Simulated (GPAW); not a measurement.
# Magnetic state of GdPd3 from several starts

Does GdPd3 prefer parallel or opposed moments, or none?

Program: GPAW 26.7.0. Level of theory: PBE with U = 6 eV on Gd f; plane waves with GPAW's PAW setups, scalar-relativistic. Results are calculated unless marked as measured.

The database entry behind the starting cell differs from later determinations by our own check (about 0.3 % short), so it need not match the best structure at ambient conditions.

### 1. The starting structure

Symmetry: Pm-3m, No. 221, cubic system. Conventional cell: a = 4.080 Å, b = 4.080 Å, c = 4.080 Å, α = 90.00°, β = 90.00°, γ = 90.00°. Nearest to Gd lie 12 Pd at 2.88 Å. Nearest to Pd lie 4 Gd at 2.88 Å and 8 Pd at 2.88 Å. Farther neighbours are not listed.

Coordinates:

```cif
data_structure
_symmetry_space_group_name_H-M 'P 1'
_symmetry_Int_Tables_number 1
_cell_length_a 4.0800
_cell_length_b 4.0800
_cell_length_c 4.0800
_cell_angle_alpha 90.000
_cell_angle_beta 90.000
_cell_angle_gamma 90.000
_cell_volume 67.92
loop_
_atom_site_label
_atom_site_type_symbol
_atom_site_fract_x
_atom_site_fract_y
_atom_site_fract_z
_atom_site_occupancy
Gd1 Gd 0.00000 0.00000 0.00000 1
Pd2 Pd 0.00000 0.50000 0.50000 1
Pd3 Pd 0.50000 0.00000 0.50000 1
Pd4 Pd 0.50000 0.50000 0.00000 1
```

### 2. Start 1: ferro +

Parallel moments need no larger cell; this start tests for a ferromagnetic state only. A Hubbard U of customary size acts on the open shell; it was not fitted to this crystal.

Contents of order1.py:

```python
import json
import numpy as np
from ase import Atoms
from ase.parallel import paropen, parprint
from gpaw import GPAW

atoms = Atoms(['Gd', 'Pd', 'Pd', 'Pd'],
    cell=[[4.08, 0.0, 0.0],
         [0.0, 4.08, 0.0],
         [0.0, 0.0, 4.08]],
    scaled_positions=[[0.0, 0.0, 0.0],
         [0.0, 0.5, 0.5],
         [0.5, 0.0, 0.5],
         [0.5, 0.5, 0.0]],
    pbc=True,
    magmoms=[7.0, 0.0, 0.0, 0.0])
atoms.calc = GPAW(mode={'name': 'pw', 'ecut': 700},
    xc='PBE',
    kpts={'size': (10, 10, 10), 'gamma': True},
    occupations={'name': 'fermi-dirac', 'width': 0.05},
    convergence={'density': 1e-05, 'energy': 1e-05},
    maxiter=200,
    setups={'Gd': ':f,6.0'},
    txt='order1.txt')
e = atoms.get_potential_energy(force_consistent=True)
res = {'free_energy': e, 'energy_sigma0': atoms.get_potential_energy(), 'fermi_energy': atoms.calc.get_fermi_level()}
res['moments'] = atoms.get_magnetic_moments().tolist()
res['total'] = atoms.get_magnetic_moment()
parprint('site moments (muB):', np.round(res['moments'], 3))
parprint(f"total moment: {res['total']:.3f} muB")
parprint(f'free energy: {e:.6f} eV')
atoms.calc.write('order1.gpw')
with paropen('results.json', 'w') as f:
    json.dump(res, f)
```

Run with:

```
$ OMP_NUM_THREADS=1 mpirun -n 4 gpaw python order1.py > order1.log
```

The log of the run:

```text
site moments (muB): [ 6.953 -0.021 -0.021 -0.021]
total moment: 7.102 muB
free energy: -28.475749 eV

--- order1.txt ---
Input parameters:
  mode=PW(ecut=700),
  convergence={'density': 1e-05, 'energy': 1e-05},
  kpts=MonkhorstPack(size=(10, 10, 10), gamma=True),
  maxiter=200,
  occupations=Occupations(name='fermi-dirac', width=0.05),
  setups={'Gd': ':f,6.0'},
  xc=XC(name='PBE')

Diagonalizing LCAO Hamiltonian
Converting LCAO to pw mode
    .---------.
   /|         |
  / |         |
 *  |         |
 |Pd|         |
 |  .---------.
 | /  Pd     /
 |/    Pd   /
 Gd--------*

Atoms  # Å, Bohr magnetons
|   | symbol |        x |        y |        z |    initial magnetic moments |
|---|--------|----------|----------|----------|-----------------------------|
| 0 |     Gd | 0.000000 | 0.000000 | 0.000000 | ( 0.0000,  0.0000,  7.0000) |
| 1 |     Pd | 0.000000 | 2.040000 | 2.040000 | ( 0.0000,  0.0000,  0.0000) |
| 2 |     Pd | 2.040000 | 0.000000 | 2.040000 | ( 0.0000,  0.0000,  0.0000) |
| 3 |     Pd | 2.040000 | 2.040000 | 0.000000 | ( 0.0000,  0.0000,  0.0000) |

Unit cell  # Å
| periodic |        x |        y |        z |  lengths |    angles |
|----------|----------|----------|----------|----------|-----------|
|      yes | 4.080000 | 0.000000 | 0.000000 | 4.080000 | 90.000000 |
|      yes | 0.000000 | 4.080000 | 0.000000 | 4.080000 | 90.000000 |
|      yes | 0.000000 | 0.000000 | 4.080000 | 4.080000 | 90.000000 |

Number of symmetries: 48

BZ-sampling:
  Number of BZ points: 1000
  Number of IBZ points: 56

  Monkhorst-Pack size: [10, 10, 10]
  Monkhorst-Pack shift: [0.05, 0.05, 0.05]

K-points  # in reciprocal-cell coordinates
|     |                                coordinates |     weight |
|-----|--------------------------------------------|------------|
|   0 | (  0.00000000,   0.00000000,   0.00000000) | 0.00100000 |
|   1 | (  0.10000000,   0.00000000,   0.00000000) | 0.00600000 |
|   2 | (  0.10000000,   0.10000000,   0.00000000) | 0.01200000 |
|   3 | (  0.10000000,   0.10000000,   0.10000000) | 0.00800000 |
|   4 | (  0.20000000,   0.00000000,   0.00000000) | 0.00600000 |
|   5 | (  0.20000000,   0.10000000,   0.00000000) | 0.02400000 |
|   6 | (  0.20000000,   0.10000000,   0.10000000) | 0.02400000 |
|   7 | (  0.20000000,   0.20000000,   0.00000000) | 0.01200000 |
|   8 | (  0.20000000,   0.20000000,   0.10000000) | 0.02400000 |
|   9 | (  0.20000000,   0.20000000,   0.20000000) | 0.00800000 |
| ... |                                            |            |
|  55 | (  0.50000000,   0.50000000,   0.50000000) | 0.00100000 |

Plane wave coefficients: 2897
Cutoff: 700.0 eV

Spin-components: 2 (collinear spins)
Bands:           48
Projectors:      26
Spin-degeneracy: 1
Datatype:        complex128

Parallelization:
  kpt:    4
  domain: 1
  band:   1

Density:
  Valence electrons: 66.0
  Components: 2
  Grid points: [25 25 25]
  Charge: 0.0  # |e|

Potential:
  Grid points: [25 25 25]

species:
  Gd:
    name:    Gadolinium
    Z:       64.0
    valence: 18
    core:    46
    charge:  0.0  # [|e|]
    Hubbard: {U: 6.0,  # eV
              l: 3,
              scale: True}
    compensation charges:
      type: gauss
      rc: 0.35  # [Å]
      lmax: 2
    cutoffs:
      filter: 1.17  # [Å]
      core: 1.83  # [Å]
    projectors
    | kind |    occ | energy [eV] | rcut [Å] |
    |------|--------|-------------|----------|
    |   5s |  2.000 |     -49.740 |    1.164 |
    |   6s |  2.000 |      -4.126 |    1.164 |
    |   5p |  6.000 |     -27.264 |    1.164 |
    |   6p |  0.000 |      -1.333 |    1.164 |
    |   5d |  1.000 |      -2.532 |    1.164 |
    |   4f |  7.000 |      -8.689 |    1.164 |
    |    d |        |      24.679 |    1.164 |
    |    f |        |      18.522 |    1.164 |

    Using partial waves for Gd as LCAO basis

  Pd:
    name:    Palladium
    Z:       46.0
    valence: 16
    core:    30
    charge:  0.0  # [|e|]
    compensation charges:
      type: gauss
      rc: 0.38  # [Å]
      lmax: 2
    cutoffs:
      filter: 2.38  # [Å]
      core: 2.28  # [Å]
    projectors
    | kind |    occ | energy [eV] | rcut [Å] |
    |------|--------|-------------|----------|
    |   5s |  0.000 |      -3.315 |    1.228 |
    |   4p |  6.000 |     -51.209 |    1.360 |
    |   5p |  0.000 |      -0.314 |    1.360 |
    |   4d | 10.000 |      -4.047 |    1.228 |
    |    s |        |      23.896 |    1.228 |
    |    d |        |      23.165 |    1.228 |

    Using partial waves for Pd as LCAO basis

Reference energy: -718384.046079  # eV

eigensolver:
  PPCG
  Converge bands: occupied
  niter=2

density mixing:
  MSR1-Mixer
  Pratt-step length: 0.05
  Maximum mixing coefficient: 0.75
  Old densities: 10
  SVD Regularization: 0.005
  Good broyden scale: 1.0
  Trust region scale: 1.0
  Backstep threshold: 4.0
  History deletion threshold: 6.0
  Fourier metric: weight=20.0, sigma=0.015

occupation numbers:
  Fermi-Dirac:
    width: 0.0500  # eV

poisson solver:
  ecut: 5600.0  # eV

xc functional:
  name: PBE with 2 nearest neighbor stencil

convergence criteria:
- Maximum integral of absolute [dens]ity change: 1e-05 electrons / valence electron
- Maximum [total energy] change in last 3 cyles: 1e-05 eV / valence electron
- Maximum integral of absolute [eigenst]ate change: 4e-08 eV^2 / valence electron
maximum number of iterations: 200

SCF iterations
|iter     |      energy | eigst |  dens |  magmom |
|---------|-------------|-------|-------|---------|
|iter:   1|  -36.025335 | +0.65 |       |  +6.9942|
|iter:   2|  -33.911818 | -1.06 | -0.86 |  +6.9955|
|iter:   3|  -28.553763 | -0.11 | -0.93 |  +7.0922|
|iter:   4|  -28.512517 | -1.43 | -1.64 |  +7.0991|
|iter:   5|  -28.466523 | -2.20 | -1.71 |  +7.1061|
|iter:   6|  -28.470878 | -2.90 | -2.17 |  +7.1138|
|iter:   7|  -28.471097 | -3.71 | -3.05 |  +7.1086|
|iter:   8|  -28.471103c| -4.37 | -3.36 |  +7.1036|
|iter:   9|  -28.471107c| -4.98 | -3.91 |  +7.1024|
|iter:  10|  -28.471102c| -5.50 | -4.36 |  +7.1020|
|iter:  11|  -28.471106c| -5.96 | -4.70 |  +7.1021|
|iter:  12|  -28.471107c| -6.53 | -5.47c|  +7.1021|
|iter:  13|  -28.471107c| -7.03 | -5.64c|  +7.1022|
|iter:  14|  -28.471107c| -7.44c| -5.68c|  +7.1022|

Converged in 14 steps
Energy contributions relative to reference atoms: (reference = -718384.046079)

Energy contributions:
  Kinetic:          42.251101
  Coulomb:         -49.035739
  Zero:             -1.092398
  External:          0.000000
  Xc:              -20.589429
  Entropy:          -0.009284
  Spinorbit:         0.000000
  ----------------------------
  Free energy:     -28.475749
  Extrapolated:    -28.471107

dipole moment: (-34.866211, -34.866211, -34.866211)  # |e|*Ang

Total magnetic moment: (0.000000, 0.000000, 7.102177)

Local magnetic moments
|        x |        y |         z |
|----------|----------|-----------|
| 0.000000 | 0.000000 |  6.953073 |  # Gd   0
| 0.000000 | 0.000000 | -0.021460 |  # Pd   1
| 0.000000 | 0.000000 | -0.021460 |  # Pd   2
| 0.000000 | 0.000000 | -0.021460 |  # Pd   3

Fermi level: 10.460
Eigenvalues  # (at kpt = [0.000, 0.000, 0.000])
| band index |      eig [eV] | occ [0-1] |      eig [eV] | occ [0-1] |
|------------|---------------|-----------|---------------|-----------|
|          0 |       -39.340 |     1.000 |       -39.364 |     1.000 |
|        ... |               |           |               |           |
|         25 |         6.039 |     1.000 |         9.893 |     1.000 |
|         26 |         6.039 |     1.000 |        10.378 |     0.838 |
|         27 |         8.114 |     1.000 |        10.378 |     0.838 |
|         28 |         8.114 |     1.000 |        10.378 |     0.838 |
|         29 |         8.114 |     1.000 |        13.905 |     0.000 |
|         30 |         9.429 |     1.000 |        13.905 |     0.000 |
|         31 |         9.429 |     1.000 |        13.905 |     0.000 |
|         32 |         9.916 |     1.000 |        14.456 |     0.000 |
|         33 |        10.401 |     0.767 |        14.456 |     0.000 |
|         34 |        10.401 |     0.767 |        14.759 |     0.000 |
|         35 |        10.401 |     0.767 |        14.759 |     0.000 |
|         36 |        14.004 |     0.000 |        14.759 |     0.000 |
|         37 |        14.004 |     0.000 |        14.927 |     0.000 |
|         38 |        14.241 |     0.000 |        15.656 |     0.000 |
|         39 |        14.241 |     0.000 |        15.656 |     0.000 |
|        ... |               |           |               |           |
|         47 |        23.158 |     0.000 |        22.375 |     0.000 |

No gap
No difference between direct/indirect transitions
```

Wall time 73 s (4 MPI ranks of Arm Neoverse V2, shared host); peak memory 1.1 GiB.

Spin moment in the augmentation sphere by atom:

| atom | spin moment in the augmentation sphere (μB) |
| --- | --- |
| Gd1 | 6.95 |
| Pd2 | -0.02 |
| Pd3 | -0.02 |
| Pd4 | -0.02 |

Read from the output:

* magnetization: 7.102 μB
* final state: ferromagnetic

After 14 cycles the largest moment stands at 6.95 μB.

[end of part 1 of 2]

[Logs and program files are shortened in this print: banners, set-up blocks, solver, clock and traceback lines can be left out without a mark of their own.]

[Logs are printed without paths, hosts, clocks, repeated set-up lines and the standing remarks that a program may print on its own settings, such as how far it seeks lower states.]

[Hosts, paths, dates, database ids (printed as entryN), source tags and the programs' standing remarks are cut or masked in the printed files.]

[Where a cell is said to come from a database of computed structures, the database is the Materials Project.]
